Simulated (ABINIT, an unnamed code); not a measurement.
# A GW chain in ABINIT: BAs (P6_3mc), part 3 of 3

Aim: the G0W0 gap of BAs (P6_3mc) on LDA, step by step.

ABINIT 10.8.3; LDA and many-body steps on it, plane waves. Known limits of the many-body steps: not at the basis limit; no spin-orbit coupling; coarse k mesh.

So far. Step 3 (Bands along the symmetry lines): The gap is 1.102 eV, as in the run before at this level. Step 4 (Empty states on the mesh, 3×3×2 mesh, 82 bands): On this mesh the gap is 1.377 eV. The earlier step found 1.102 eV, so this mesh misses an edge.

## 5. Screening, 3×3×2 mesh, 76 bands, screening to 119.7 eV

The RPA dielectric matrix is built and inverted for each q.

This step: RPA screening on LDA, plane waves, norm-conserving pseudopotentials.

run.abi

```
acell 3*1.0 Angstrom
rprim 
  3.390934005812 -0.000000000003 0.000000000000
  -1.695467002904 2.936634991591 0.000000000000
  0.000000000000 0.000000000000 5.609546000000
ntypat 2
znucl 5 33
natom 4
typat 1 1 2 2
xred 
  0.333333333333 0.666666666667 0.374676000000
  0.666666666667 0.333333333333 0.874676000000
  0.333333333333 0.666666666667 0.000323000000
  0.666666666667 0.333333333333 0.500323000000
pp_dirpath "pseudos"
pseudos "B.upf, As.upf"
ecut 44
ngkpt 3 3 2
nshiftk 1
shiftk 0 0 0
kptopt 1
chksymbreak 0
istwfk *1
occopt 1
irdwfk 1
optdriver 3
nband 76
ecuteps 4.4
inclvkb 2
awtr 1
symchi 1
indata_prefix "in"
outdata_prefix "out"
tmpdata_prefix "tmp"
```

Command:

```console
OMP_NUM_THREADS=1 mpirun -n 4 abinit run.abi > log
```

Numbers of over 12 decimals in the logs are rounded to 6 here.

The log of the run:

```text
.Version 10.8.3 of ABINIT. v10.8.2 released Aug 2026.

 Symmetries : space group P6_3 m c (#186); Bravais hP (primitive hexag.)
[... echo of the input left out ...]
== DATASET  1 ==================================================================
-   mpi_nproc: 4, omp_nthreads: 1 (-1 if OMP is not activated)

--- !DatasetInfo
iteration_state: {dtset: 1, }
dimensions: {natom: 4, nkpt: 6, mband: 76, nsppol: 1, nspinor: 1, nspden: 1, mpw: 5275, }
cutoff_energies: {ecut:  44.0, pawecutdg:  -1.0, }
electrons: {nelect:   5.20000000E+01, charge:   0.00000000E+00, occopt:   1.00000000E+00, tsmear:   1.00000000E-02, }

 SCREENING: Calculation of the susceptibility and dielectric matrices

 Based on a program developped by R.W. Godby, V. Olevano, G. Onida, and L. Reining.
 Incorporated in ABINIT by V. Olevano, G.-M. Rignanese, and M. Torrent.
.Using double precision arithmetic ; gwpc =  8

[... cell and pseudopotentials left out ...]
--------------------------------------------------------------------------------

 ==== K-mesh for the wavefunctions ====
 Number of points in the irreducible wedge :     6
[... list of points left out ...]
 Together with 12 symmetry operations and time-reversal symmetry
 yields    18 points in the full Brillouin Zone.

 ==== Q-mesh for the screening function ====
 Number of points in the irreducible wedge :     6
[... list of points left out ...]
 Together with 12 symmetry operations and time-reversal symmetry
 yields    18 points in the full Brillouin Zone.

 setmesh: FFT mesh size selected  =    27x   27x   48
          total number of points  =        34992

 vcoul_init : cutoff-mode = AUXILIARY_FUNCTION
 q-points for optical limit:   1
     1)      0.000010    0.000020    0.000030

- screening: taking advantage of time-reversal symmetry
- Maximum band index for partially occupied states nbvw = 26
- Remaining bands to be divided among processors   nbcw = 50
- Number of bands treated by each node ~12

 Number of electrons calculated from density =   52.0000; Expected =   52.0000
 average of density, n =  0.137946
 r_s =    1.2006
 omega_plasma =   35.8270 [eV]

 calculating chi0 at frequencies [eV] :
  1    0.000000E+00    0.000000E+00
  2    0.000000E+00    3.582700E+01

--------------------------------------------------------------------------------
  q-point number  1        q = ( 0.000000, 0.000000, 0.000000) [r.l.u.]
--------------------------------------------------------------------------------
[... chi0 elements left out ...]
 For q-point:  0.000010 0.000020 0.000030
  dielectric constant =  14.0792
  dielectric constant without local fields =  15.6287

  Average fulfillment of the sum rule on Im[epsilon] for q-point    1 :     28.74  [%]
[... wings left out ...]
  q-point number  2        q = ( 0.333333, 0.000000, 0.000000) [r.l.u.]
--------------------------------------------------------------------------------
[... chi0 elements left out ...]
  Average fulfillment of the sum rule on Im[epsilon] for q-point    2 :     31.51  [%]

 [... 4 further q-points ...]
```

Numbers from this step:

| Property | Result |
| --- | --- |
| ε∞ with local fields, on this mesh, along the program's q direction | 14.08 |
| the same without local fields | 15.63 |
| plasma frequency | 35.83 eV |
| plane waves in the screening matrix | 149 |

Local fields lower ε∞ by 10 %. On a Γ-centred mesh this coarse the value itself is usually too large, while a short band sum pulls it down.

## 6. Self-energy, 3×3×2 mesh, 76 bands, screening to 119.7 eV

The self-energy is evaluated for the states that the input lists, and the levels follow from it, in one-shot runs by the linearised quasiparticle equation.

This step: G0W0 on LDA, plane waves, norm-conserving pseudopotentials.

Changes to run.abi since step 5:

```diff
@@ -25,8 +25,17 @@
 irdwfk 1
-optdriver 3
+optdriver 4
 nband 76
+gwcalctyp 0
+ecutsigx 44
+symsigma 1
+nkptgw 2
+kptgw 
+  0.0000000000 0.0000000000 0.0000000000
+  0.3333333333 0.3333333333 0.0000000000
+bdgw 
+  25 29
+  24 29
 ecuteps 4.4
-inclvkb 2
-awtr 1
-symchi 1
+irdscr 1
+ppmodel 1
 indata_prefix "in"
```

The log of the run:

```text
.Version 10.8.3 of ABINIT. v10.8.2 released Aug 2026.

 Symmetries : space group P6_3 m c (#186); Bravais hP (primitive hexag.)
[... echo of the input left out ...]
== DATASET  1 ==================================================================
-   mpi_nproc: 4, omp_nthreads: 1 (-1 if OMP is not activated)

--- !DatasetInfo
iteration_state: {dtset: 1, }
dimensions: {natom: 4, nkpt: 6, mband: 76, nsppol: 1, nspinor: 1, nspden: 1, mpw: 5275, }
cutoff_energies: {ecut:  44.0, pawecutdg:  -1.0, }
electrons: {nelect:   5.20000000E+01, charge:   0.00000000E+00, occopt:   1.00000000E+00, tsmear:   1.00000000E-02, }

 SIGMA: Calculation of the GW corrections

 Based on a program developped by R.W. Godby, V. Olevano, G. Onida, and L. Reining.
 Incorporated in ABINIT by V. Olevano, G.-M. Rignanese, and M. Torrent.
.Using double precision arithmetic ; gwpc =  8

[... cell and pseudopotentials left out ...]
--------------------------------------------------------------------------------

 ==== K-mesh for the wavefunctions ====
 Number of points in the irreducible wedge :     6
[... list of points left out ...]
 Together with 12 symmetry operations and time-reversal symmetry
 yields    18 points in the full Brillouin Zone.

 ==== Q-mesh for screening function ====
 Number of points in the irreducible wedge :     6
[... list of points left out ...]
 Together with 12 symmetry operations and time-reversal symmetry
 yields    18 points in the full Brillouin Zone.

 vcoul_init : cutoff-mode = AUXILIARY_FUNCTION
 q-points for optical limit:   1
     1)      0.000010    0.000020    0.000030
 setmesh: FFT mesh size selected  =    36x   36x   64
          total number of points  =        82944

 Number of electrons calculated from density =   52.0000; Expected =   52.0000
 average of density, n =  0.137946
 r_s =    1.2006
 omega_plasma =   35.8270 [eV]

 === KS Band Gaps ===
  >>>> For spin  1
   Minimum direct gap =   2.0288 [eV], located at k-point      :   0.0000  0.0000  0.0000
   Fundamental gap    =   1.3774 [eV], Top of valence bands at :   0.0000  0.0000  0.0000
                                       Bottom of conduction at :   0.3333  0.3333  0.0000
 SIGMA fundamental parameters:
 PLASMON POLE MODEL  1
 number of plane-waves for SigmaX                 5275
 number of plane-waves for SigmaC and W            149
 number of plane-waves for wavefunctions          5275
 number of bands                                    76
 number of independent spin polarizations            1
 number of spinorial components                      1
 number of k-points in IBZ                           6
 number of q-points in IBZ                           6
 number of symmetry operations                      12
 number of k-points in BZ                           18
 number of q-points in BZ                           18
 number of frequencies for dSigma/dE                 9
 frequency step for dSigma/dE [eV]                0.25
 number of omega for Sigma on real axis              0
 max omega for Sigma on real axis  [eV]           0.00
 zcut for avoiding poles [eV]                     0.10

 EPSILON^-1 parameters (SCR file):
 dimension of the eps^-1 matrix on file            149
 dimension of the eps^-1 matrix used               149
 number of plane-waves for wavefunctions          5275
 number of bands                                    76
 number of q-points in IBZ                           6
 number of frequencies                               2
 number of real frequencies                          1
 number of imag frequencies                          1

 matrix elements of self-energy operator (all in [eV])

 Perturbative Calculation

--- !SelfEnergy_ee
iteration_state: {dtset: 1, }
kpoint     : [   0.000,    0.000,    0.000, ]
spin       : 1
KS_gap     :    2.029
QP_gap     :    2.703
Delta_QP_KS:    0.674
data: !SigmaeeData |
     Band     E0 <VxcDFT>   SigX SigC(E0)      Z dSigC/dE  Sig(E)    E-E0       E
       25   7.671 -14.446 -15.805   1.711   0.807  -0.239 -14.161   0.285   7.956
       26   7.671 -14.446 -15.805   1.711   0.807  -0.239 -14.161   0.285   7.956
       27   9.700 -13.516  -8.127  -4.199   0.806  -0.240 -12.557   0.959  10.659
       28  10.385 -12.997  -7.858  -3.810   0.812  -0.231 -11.918   1.080  11.465
       29  10.385 -12.997  -7.858  -3.810   0.812  -0.231 -11.918   1.080  11.465

--- !SelfEnergy_ee
iteration_state: {dtset: 1, }
kpoint     : [   0.333,    0.333,    0.000, ]
spin       : 1
KS_gap     :    5.814
QP_gap     :    6.500
Delta_QP_KS:    0.687
data: !SigmaeeData |
     Band     E0 <VxcDFT>   SigX SigC(E0)      Z dSigC/dE  Sig(E)    E-E0       E
       24   3.000 -12.834 -15.443   2.618   0.795  -0.258 -12.827   0.006   3.006
       25   3.000 -12.834 -15.443   2.618   0.795  -0.258 -12.827   0.006   3.006
       26   3.235 -12.875 -15.439   2.550   0.796  -0.256 -12.886  -0.011   3.224
       27   9.049 -10.480  -5.915  -3.746   0.825  -0.213  -9.804   0.676   9.724
       28  13.592 -13.579  -6.965  -5.079   0.787  -0.270 -12.370   1.208  14.800
       29  13.592 -13.579  -6.965  -5.079   0.787  -0.270 -12.370   1.208  14.800

== END DATASET(S) ==============================================================
================================================================================

 -outvars: echo values of variables after computation  --------
           etotal      0.0000000000E+00
            nband          76
             nkpt           6
          spgroup         186
 [... the other variables as echoed above ...]

 Calculation completed.
```

This step gave:

| Item | Value |
| --- | --- |
| G0W0 gap on the points computed | 1.768 eV |
| starting gap on the mesh | 1.377 eV |
| k of the valence top | 0, 0, 0 |
| k of the conduction bottom | 0.3333, 0.3333, 0 |
| Z at the valence top | 0.807 |
| Z at the conduction bottom | 0.825 |
| least direct G0W0 gap on the computed points | 2.703 eV |

The gap on the mesh goes from 1.38 eV to 1.77 eV, a correction of +0.39 eV. The start differs from the 1.10 eV found before because the two sample other k points.

Limits: finite bands, cutoff and mesh; no spin-orbit coupling; coarse k mesh. v1 is the top filled band, c1 the lowest empty one. Levels before and after the correction, in eV, zero at the valence-band top of each column:

|  | conduction bottom | valence top |
| --- | --- | --- |
| Kohn-Sham | 1.38 | 0.00 |
| G0W0 | 1.77 | 0.00 |

|  | level | energy (eV) |
| --- | --- | --- |
| Kohn-Sham | Γ v2-v1 | 0.000 |
| Kohn-Sham | Γ c1 | 2.029 |
| Kohn-Sham | Γ c2-c3 | 2.714 |
| Kohn-Sham | (0.333 0.333 0) v3-v2 | -4.672 |
| Kohn-Sham | (0.333 0.333 0) v1 | -4.436 |
| Kohn-Sham | (0.333 0.333 0) c1 | 1.377 |
| Kohn-Sham | (0.333 0.333 0) c2-c3 | 5.921 |
| G0W0 | Γ v2-v1 | 0.000 |
| G0W0 | Γ c1 | 2.703 |
| G0W0 | Γ c2-c3 | 3.509 |
| G0W0 | (0.333 0.333 0) v3-v2 | -4.950 |
| G0W0 | (0.333 0.333 0) v1 | -4.732 |
| G0W0 | (0.333 0.333 0) c1 | 1.768 |
| G0W0 | (0.333 0.333 0) c2-c3 | 6.844 |

## 8. Outcome

```yaml
lda_gap: 1.10 eV, indirect
g0w0_gap_on_the_mesh: 1.77 eV
g0w0_gap_over_the_zone_rigid_shift: 1.49 eV
gw_settings: 3×3×2 mesh, 76 bands, screening to 119.7 eV, Godby-Needs plasmon pole
known_limits: not at the basis limit; no spin-orbit coupling; coarse k mesh
```

What this shows: G0W0 moves the gap on the mesh from 1.38 eV to 1.77 eV (+0.39 eV), with Z of 0.81 and 0.82 at the edges. The mesh misses the band edges by 0.28 eV in all; a rigid shift gives 1.49 eV for the zone. Local fields lower the RPA ε∞ on this mesh from 15.63 to 14.08; a Γ-centred mesh this coarse tends to raise both, most where the direct gap is narrow, while a short band sum lowers them. Only 2 of the mesh's irreducible points were corrected, so a valley elsewhere could overtake. The dearest step here is «bands along the symmetry lines». Bands and cutoff are finite, so the gap is not at the basis limit. The miss can reach some tenths of an eV and take either sign; the mesh is an error of its own. In the G0W0 run levels were corrected at 2 k points alone, so a gap called «on the mesh» is the least over those, and an edge elsewhere would be missed. A denser mesh or path gives a starting gap of 1.10 eV: the GW mesh misses a band edge, so its gaps are not the fundamental one. The 3×3×2 mesh is coarse for this cell, which bears on the long-range parts of exchange and screening. The many-body steps are scalar-relativistic: spin-orbit coupling is not in them.

[Paths, hosts, dates, memory and timing lines, banners, echoed tables and standing remarks are left out of the program output.]

[Logs are printed without paths, hosts, clocks, repeated set-up lines and the standing remarks that a program may print on its own settings, such as how far it seeks lower states.]

[Runs of the session that timed out or met a known fault of the program may be left out.]

[Hosts, paths, dates, database ids (printed as entryN), source tags and the programs' standing remarks are cut or masked in the printed files.]

[G0W0 gaps are taken among the corrected bands and points alone; a level outside them can change the order at an edge.]

[Where the unnamed code stands beside ABINIT at settings called matched, ABINIT's density can come from a denser mesh and the files from another edition; pairs whose starting gaps differed by over 0.03 eV were left out, so agreement reads better than it is.]
